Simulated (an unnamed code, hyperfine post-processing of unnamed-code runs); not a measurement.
# Muon sites in K2MgF4

Aim: the sites at which an implanted muon comes to rest in K2MgF4, and what a muon-spin experiment would see there. The muon is a hydrogen atom in the runs.

Main program and level: unnamed code; DFT, PBE, plane-wave PAW, PAW set soft_2, spin-polarised where the cell is neutral, scalar-relativistic.

Report form: the programs' logs are mostly left out.

**1. The starting structure**

The cell holds 15 atoms: 4 K, 2 Mg, 8 F and 1 H. Cell: a = 3.954 Å, b = 7.131 Å, c = 7.907 Å, α = 73.9°, β = 90.0°, γ = 106.1°. It derives from K2MgF4. Nearest the centre at fractional (0.244, 0.479, 0.136): H15 at 0.00 Å, F9 at 2.24 Å, K1 at 2.30 Å, F10 at 2.32 Å, F7 at 2.42 Å, K3 at 2.43 Å, K4 at 2.51 Å, F11 at 3.14 Å. The cell carries charge +1.

**2. Start at (0.244, 0.479, 0.136), cell charge +1**

The muon is put into a void, 2.24 Å from the nearest atom. The cell has one electron fewer, as for a bare positive muon.

File input.yaml:

```yaml
crystal:
  lattice:
    - [0.0, -3.95355416, 0.0]
    - [1.97677708, 1.97677708, -6.56015122]
    - [7.90710832, 0.0, 0.0]
  atoms:
    - { symbol: K, position: [0.6476623, 0.2953246, 0.17616885] }
    - { symbol: K, position: [0.6476623, 0.2953246, 0.67616885] }
    - { symbol: K, position: [0.3523377, 0.7046754, 0.32383115] }
    - { symbol: K, position: [0.3523377, 0.7046754, 0.82383115] }
    - { symbol: Mg, position: [0.0, 0.0, 0.0] }
    - { symbol: Mg, position: [0.0, 0.0, 0.5] }
    - { symbol: F, position: [0.84752808, 0.69505616, 0.07623596] }
    - { symbol: F, position: [0.84752808, 0.69505616, 0.57623596] }
    - { symbol: F, position: [0.15247192, 0.30494384, 0.42376404] }
    - { symbol: F, position: [0.15247192, 0.30494384, 0.92376404] }
    - { symbol: F, position: [0.0, 0.0, 0.25] }
    - { symbol: F, position: [0.0, 0.0, 0.75] }
    - { symbol: F, position: [0.5, 0.0, 0.0] }
    - { symbol: F, position: [0.5, 0.0, 0.5] }
    - { symbol: H, position: [0.24394, 0.47924, 0.13599] }
total_charge: 1
kpoints:
  mp_grid: { grid: [3, 2, 2] }
scf:
  lower_state_search: "off"
  occupations: { method: fermi_dirac, width: 0.02 }
hamiltonian:
  xc: pbe
output:
  efg:
    contact_densities: true
    quadrupole_moments_barn: { K: 0.0603, Mg: 0.1994 }
  forces: true
# [... lines on directions and stored grids left out ...]
relax:
  f_tol: 0.03
  max_steps: 35
```

Command:

```console
$ dft run input.yaml --threads 2 --pin off --max-ram 5120MiB --backend cpu --events-out ev --progress --plain --runs-dir out
```

It took 3.2 min on 2 threads of Arm Neoverse V1, shared host; peak memory 0.54 GiB; 6.2 min of CPU time.

Relaxation path (22 of 31):

```
step  energy less that of the first step (eV)  largest force component (eV/Å)
   1                                   0.0000                          1.0779
   2                                  -0.7202                          1.1228
   4                                  -2.4126                          2.8927
   5                                  -3.6766                          1.0720
   7                                  -3.9459                          1.1859
   8                                  -4.0725                          0.2164
  10                                  -4.1593                          0.1470
  11                                  -4.1751                          0.5897
  12                                  -4.2128                          0.9286
  14                                  -4.4466                          0.3099
  15                                  -4.5739                          0.5183
  17                                  -4.6216                          0.1643
  18                                  -4.6304                          0.2589
  20                                  -4.6458                          0.0412
  21                                  -4.6485                          0.1813
  22                                  -4.6648                          0.1708
  24                                  -4.7108                          0.2140
  25                                  -4.7385                          0.1211
  27                                  -4.7385                          0.1214
  28                                  -4.7384                          0.2028
  30                                  -4.7439                          0.0066
  31                                  -4.7439                          0.0070
```

Relaxation steps 6, 26, 28 were tried and not accepted.

The atoms that moved most (Å):

```csv
atom,dx,dy,dz,length
F9,-0.296,-1.688,-1.027,1.998
H15,0.790,-1.684,-0.560,1.942
K1,-0.357,0.254,0.302,0.532
F13,-0.072,0.258,0.268,0.379
Mg6,-0.012,0.261,0.241,0.355
K3,0.206,0.275,0.027,0.344
F7,-0.153,0.256,0.166,0.341
F8,0.139,0.260,0.132,0.323
```

Final coordinates:

```
K Mg F H
1.0
     0.00000   -3.95355    0.00000
     1.97678    1.97678   -6.56015
     7.90711    0.00000    0.00000
K Mg F H
4 2 8 1
Direct
  0.56037 0.24931 0.14247
  0.57699 0.28435 0.68921
  0.28080 0.70052 0.35087
  0.27436 0.67920 0.82501
  0.92627 0.98295 0.99268
  0.91571 0.96328 0.50772
  0.77008 0.66974 0.06326
  0.77168 0.67495 0.59885
  0.65768 0.46152 0.34718
  0.07761 0.28441 0.92380
  0.92446 0.98079 0.25362
  0.93916 0.00912 0.73627
  0.41434 0.95908 0.00112
  0.44195 0.01540 0.48937
  0.71247 0.56462 0.21457
```

Nearest to the muon at the end: F 1.08 Å, F 1.21 Å, K 2.39 Å, K 2.55 Å, Mg 2.90 Å, F 2.96 Å. The second moment of the nuclear dipoles gives a zero-field width Δ of 1.564 μs⁻¹; so close to fluorine the signal oscillates rather than decays.

With ¹⁹F at 1.08 Å and ¹⁹F at 1.21 Å as the nearest spin-1/2 nuclei, the zero-field signal is simulated from their dipoles alone.

Zero field, powder, muon with the nuclei of the cluster table alone, static positions. The muon polarisation, P(t) by time:

time (μs), muon polarisation, P(t) and a bar:
```
      0.0       1.00 ##############################
      0.5       0.53 ###############
      1.0       0.13 ###
      1.5       0.51 ###############
      2.0       0.61 ##################
      2.5       0.28 ########
      3.0       0.37 ##########
      3.5       0.44 #############
      4.0       0.16 ####
      4.5       0.34 #########
      5.0       0.72 #####################
      5.5       0.35 ##########
      6.0       0.04 
      6.5       0.57 ################
      7.0       0.77 #######################
      7.5       0.24 ######
      8.0       0.19 #####
      8.5       0.57 ################
      9.0       0.45 #############
      9.5       0.31 #########
     10.0       0.53 ###############
     10.5       0.38 ##########
     11.0       0.18 ####
     11.5       0.69 ####################
     12.0       0.92 ############################
     12.5       0.32 #########
     13.0       0.17 ####
     13.5       0.69 ####################
     14.0       0.61 ##################
     14.5       0.19 #####
     15.0       0.32 #########
```

The relaxation ends 316 meV an atom lower, with a largest force component of 0.0070 eV/Å.

**3. Start at (0.244, 0.479, 0.136), neutral cell**

The muon is put into a void, 2.24 Å from the nearest atom. The cell keeps the electron, as for muonium.

input.yaml: that of step 2 with these lines changed.

```diff
@@ -20,4 +20,5 @@
     - { symbol: F, position: [0.5, 0.0, 0.5] }
-    - { symbol: H, position: [0.24394, 0.47924, 0.13599] }
-total_charge: 1
+    - { symbol: H, position: [0.24394, 0.47924, 0.13599], spin: 0.8 }
+magnetization:
+  spin_polarized: true
 kpoints:
```

The job ended after 62 s (2 threads; peak memory 0.63 GiB; 2 min of CPU time).

Step by step:

```csv
step,energy less that of the first step (eV),largest force component (eV/Å)
1,0.0000,0.3628
2,-0.0241,0.3086
3,-0.0474,0.0827
4,-0.0507,0.0356
5,-0.0510,0.0044
```

The atoms that moved most (Å):

```
atom      dx      dy      dz  length
 H15  -0.043   0.016  -0.175   0.181
  K3   0.077  -0.001   0.000   0.077
  K4  -0.075  -0.001   0.005   0.076
  F9   0.066  -0.001  -0.008   0.067
  K1  -0.011  -0.001   0.060   0.061
 F10  -0.057  -0.001   0.011   0.058
 F12   0.000  -0.001   0.042   0.042
  F7   0.019  -0.001   0.030   0.035
```

The relaxed structure:

```
K Mg F H
1.0
     0.00000   -3.95355    0.00000
     1.97678    1.97678   -6.56015
     7.90711    0.00000    0.00000
K Mg F H
4 2 8 1
Direct
  0.64342 0.28624 0.17710
  0.64841 0.29626 0.67753
  0.35264 0.70471 0.33359
  0.35226 0.70394 0.81449
  0.99812 0.99566 0.00057
  0.00095 0.00133 0.50097
  0.84556 0.69055 0.07980
  0.84682 0.69307 0.57574
  0.15337 0.30618 0.43182
  0.15194 0.30330 0.91693
  0.00099 0.00141 0.25052
  0.99706 0.99354 0.75156
  0.49841 0.99625 0.00138
  0.50070 0.00084 0.50009
  0.25328 0.50595 0.12391
```

Nearest to the muon at the end: F 2.32 Å, F 2.42 Å, K 2.43 Å, K 2.43 Å, F 2.43 Å, K 2.45 Å. The cell keeps 1.00 μB; muon coupling A_iso 4662 MHz.

**4. Start at (0.674, 0.848, 0.038), cell charge +1**

The muon is put 1.41 Å from its nearest atom, a rough guess at a bonding site. The cell has one electron fewer, as for a bare positive muon.

input.yaml: that of step 3 with these lines changed.

```diff
@@ -20,5 +20,4 @@
     - { symbol: F, position: [0.5, 0.0, 0.5] }
-    - { symbol: H, position: [0.24394, 0.47924, 0.13599], spin: 0.8 }
-magnetization:
-  spin_polarized: true
+    - { symbol: H, position: [0.67376, 0.84753, 0.03812] }
+total_charge: 1
 kpoints:
@@ -35,3 +34,2 @@
   forces: true
-# [... lines on directions and stored grids left out ...]
 relax:
```

The job ended after 49 s (2 threads; peak memory 0.5 GiB; 91 s of CPU time).

Step by step:

```csv
step,energy less that of the first step (eV),largest force component (eV/Å)
1,0.0000,6.2474
2,-2.0664,3.6701
3,-3.1327,1.6178
4,-3.3465,0.9348
5,-3.4370,0.2418
6,-3.4579,0.0948
7,-3.4602,0.0621
8,-3.4602,0.0558
9,-3.4609,0.0284
```

Relaxation step 8 was tried and not accepted.

The atoms that moved most (Å):

```csv
atom,dx,dy,dz,length
H15,-0.003,0.154,0.419,0.447
F13,0.001,-0.100,0.315,0.330
F7,-0.008,0.323,0.030,0.325
Mg5,0.000,-0.156,-0.242,0.288
K4,-0.274,0.072,0.014,0.284
K3,0.274,0.063,0.034,0.283
F10,0.026,-0.128,-0.122,0.179
K2,-0.093,-0.041,-0.082,0.130
```

Nearest to the muon at the end: F 1.02 Å, F 1.33 Å, Mg 2.11 Å, K 2.48 Å, K 2.49 Å, F 2.68 Å. The second moment of the nuclear dipoles gives a zero-field width Δ of 1.656 μs⁻¹; so close to fluorine the signal oscillates rather than decays.

**5. Start at (0.603, 0.784, 0.054), neutral cell**

The electron is added to the relaxed positive state, to see whether it binds there.

File input.yaml:

```yaml
crystal:
  lattice:
    - [0.0, -3.95355416, 0.0]
    - [1.97677708, 1.97677708, -6.56015122]
    - [7.90710832, 0.0, 0.0]
  atoms:
    - { symbol: K, position: [0.6664644017, 0.2994889254, 0.1864973553] }
    - { symbol: K, position: [0.6642755407, 0.3078363868, 0.6613210577] }
    - { symbol: K, position: [0.3338572801, 0.6994516758, 0.3597697189] }
    - { symbol: K, position: [0.332963079, 0.7024802402, 0.7897096144] }
    - { symbol: Mg, position: [0.0579115467, 0.0368245635, -0.0092222142] }
    - { symbol: Mg, position: [0.009411154, 0.0124315224, 0.4970407468] }
    - { symbol: F, position: [0.7634894037, 0.6904995635, 0.0763869418] }
    - { symbol: F, position: [0.8426737324, 0.7038696616, 0.5741741868] }
    - { symbol: F, position: [0.1634696779, 0.3155555983, 0.4190855025] }
    - { symbol: F, position: [0.1941638154, 0.3234730109, 0.9224188505] }
    - { symbol: F, position: [0.0152479822, 0.0021901387, 0.242176325] }
    - { symbol: F, position: [0.0164321697, 0.0068513103, 0.7555391396] }
    - { symbol: F, position: [0.5012279085, -0.0479588602, 0.0121224919] }
    - { symbol: F, position: [0.5093540246, 0.0109299809, 0.4974148331] }
    - { symbol: H, position: [0.6028182833, 0.7836062818, 0.0536854499], spin: 0.8 }
magnetization:
  spin_polarized: true
kpoints:
  mp_grid: { grid: [3, 2, 2] }
scf:
  lower_state_search: "off"
  occupations: { method: fermi_dirac, width: 0.02 }
hamiltonian:
  xc: pbe
output:
  efg:
    contact_densities: true
    quadrupole_moments_barn: { K: 0.0603, Mg: 0.1994 }
  forces: true
# [... lines on directions and stored grids left out ...]
relax:
  f_tol: 0.03
  max_steps: 35
```

Wall time 4.3 min (2 threads); peak memory 0.62 GiB.

The steps of the relaxation:

| step | energy less that of the first step (eV) | largest force component (eV/Å) |
| --- | --- | --- |
| 1 | 0.0000 | 0.7427 |
| 2 | -0.0475 | 0.5858 |
| 3 | -0.1120 | 0.6227 |
| 4 | -0.4934 | 1.2768 |
| 5 | -1.0370 | 1.3188 |
| 6 | -1.5568 | 0.8173 |
| 7 | -1.7365 | 0.2025 |
| 8 | -1.6204 | 0.6836 |
| 9 | -1.7580 | 0.1127 |
| 10 | -2.0381 | 0.4886 |
| 11 | -2.1121 | 0.2610 |
| 12 | -2.1735 | 0.1438 |
| 13 | -2.2169 | 0.1155 |
| 14 | -2.2513 | 0.0703 |
| 15 | -2.2625 | 0.0230 |
| 16 | -2.2625 | 0.0230 |
| 17 | -2.2623 | 0.0303 |
| 18 | -2.2629 | 0.0055 |

Relaxation steps 8, 17 were tried and not accepted.

The atoms that moved most (Å):

```
atom      dx      dy      dz  length
 H15   0.004   0.763   1.662   1.829
 F13  -0.001   0.034  -0.451   0.453
  F7   0.022  -0.390  -0.162   0.422
  K3  -0.201  -0.127  -0.196   0.308
  K4   0.198  -0.137  -0.171   0.295
 F11   0.061  -0.010  -0.155   0.167
 Mg5  -0.007   0.090   0.109   0.142
  F8  -0.012  -0.101  -0.090   0.136
```

The relaxed structure:

```xyz
15
Lattice="0.0000 -3.9536 0.0000 1.9768 1.9768 -6.5602 7.9071 0.0000 0.0000" Properties=species:S:1:pos:R:3 pbc="T T T"
K     1.9614   -2.0452   -2.0386
K     5.9409   -2.0420   -2.1047
K     4.0265   -0.0646   -4.7847
K     7.8307   -0.0645   -4.7791
Mg   -0.0071   -0.0657   -0.1326
Mg    3.9607   -0.0651   -0.1700
F     1.9913   -2.0431   -4.6914
F     5.9198   -2.0414   -4.7078
F     4.0163   -0.0649   -2.1700
F     7.8479   -0.0658   -2.1508
F     1.9807   -0.0658   -0.1699
F     5.9268   -0.0653   -0.1194
F     0.0003   -2.0424   -0.1366
F     3.9527   -2.0419   -0.1665
H     1.9776   -0.0712   -3.4787
```

Nearest to the muon at the end: F 2.31 Å, F 2.42 Å, K 2.43 Å, K 2.43 Å, F 2.43 Å, K 2.44 Å. The cell keeps 1.00 μB; muon coupling A_iso 4663 MHz.

**6. The sites together**

```csv
start,cell charge,energy above the lowest of this charge (eV),nearest atoms (Å),A_iso (MHz),Δ (μs⁻¹)
1,+1,0.00,"F 1.08, F 1.21",-,1.564
1,0,0.00,"F 2.32, F 2.42",4662,-
2,+1,0.02,"F 1.02, F 1.33",-,1.656
2,0,0.00,"F 2.31, F 2.42",4663,-
```

**7. Summary of results**

```yaml
lowest_site_found_positive_muon: F 1.08, F 1.21 Å; Δ 1.564 μs⁻¹
lowest_site_found_muonium: F 2.32, F 2.42 Å; A_iso 4662 MHz
```

In words: The positive muon sits between two fluorines, the F–μ–F state. The lowest neutral state keeps 104 % of free muonium's measured coupling (4463 MHz, which PBE overshoots by a few per cent), a compact atom in a cage. In zero field the polarisation of the positive muon would oscillate slowly, by dipolar coupling to the two nearest spins. Free of nuclear spins, muonium would precess near 14 MHz per mT in a weak transverse field; couplings to neighbouring nuclei split and damp that line. Two starts end with the same nearest neighbours, probably on sites alike in the crystal; the cell's shape and the force tolerance can still part their energies a little. Only a few starting points were tried, so a lower site may exist. The muon is held at rest: its zero-point motion, several tenths of an eV, can reorder sites and changes contact couplings. A charged cell sits in a uniform background, and the muon's images lie only 4.0 Å apart, which can shift site energies by tenths of an eV. Semilocal functionals tend to spread the electron of a neutral centre too far.

[Logs are printed without paths, hosts, clocks, repeated set-up lines and the standing remarks that a program may print on its own settings, such as how far it seeks lower states.]

[Hosts, paths, dates, database ids (printed as entryN), source tags and the programs' standing remarks are cut or masked in the printed files.]
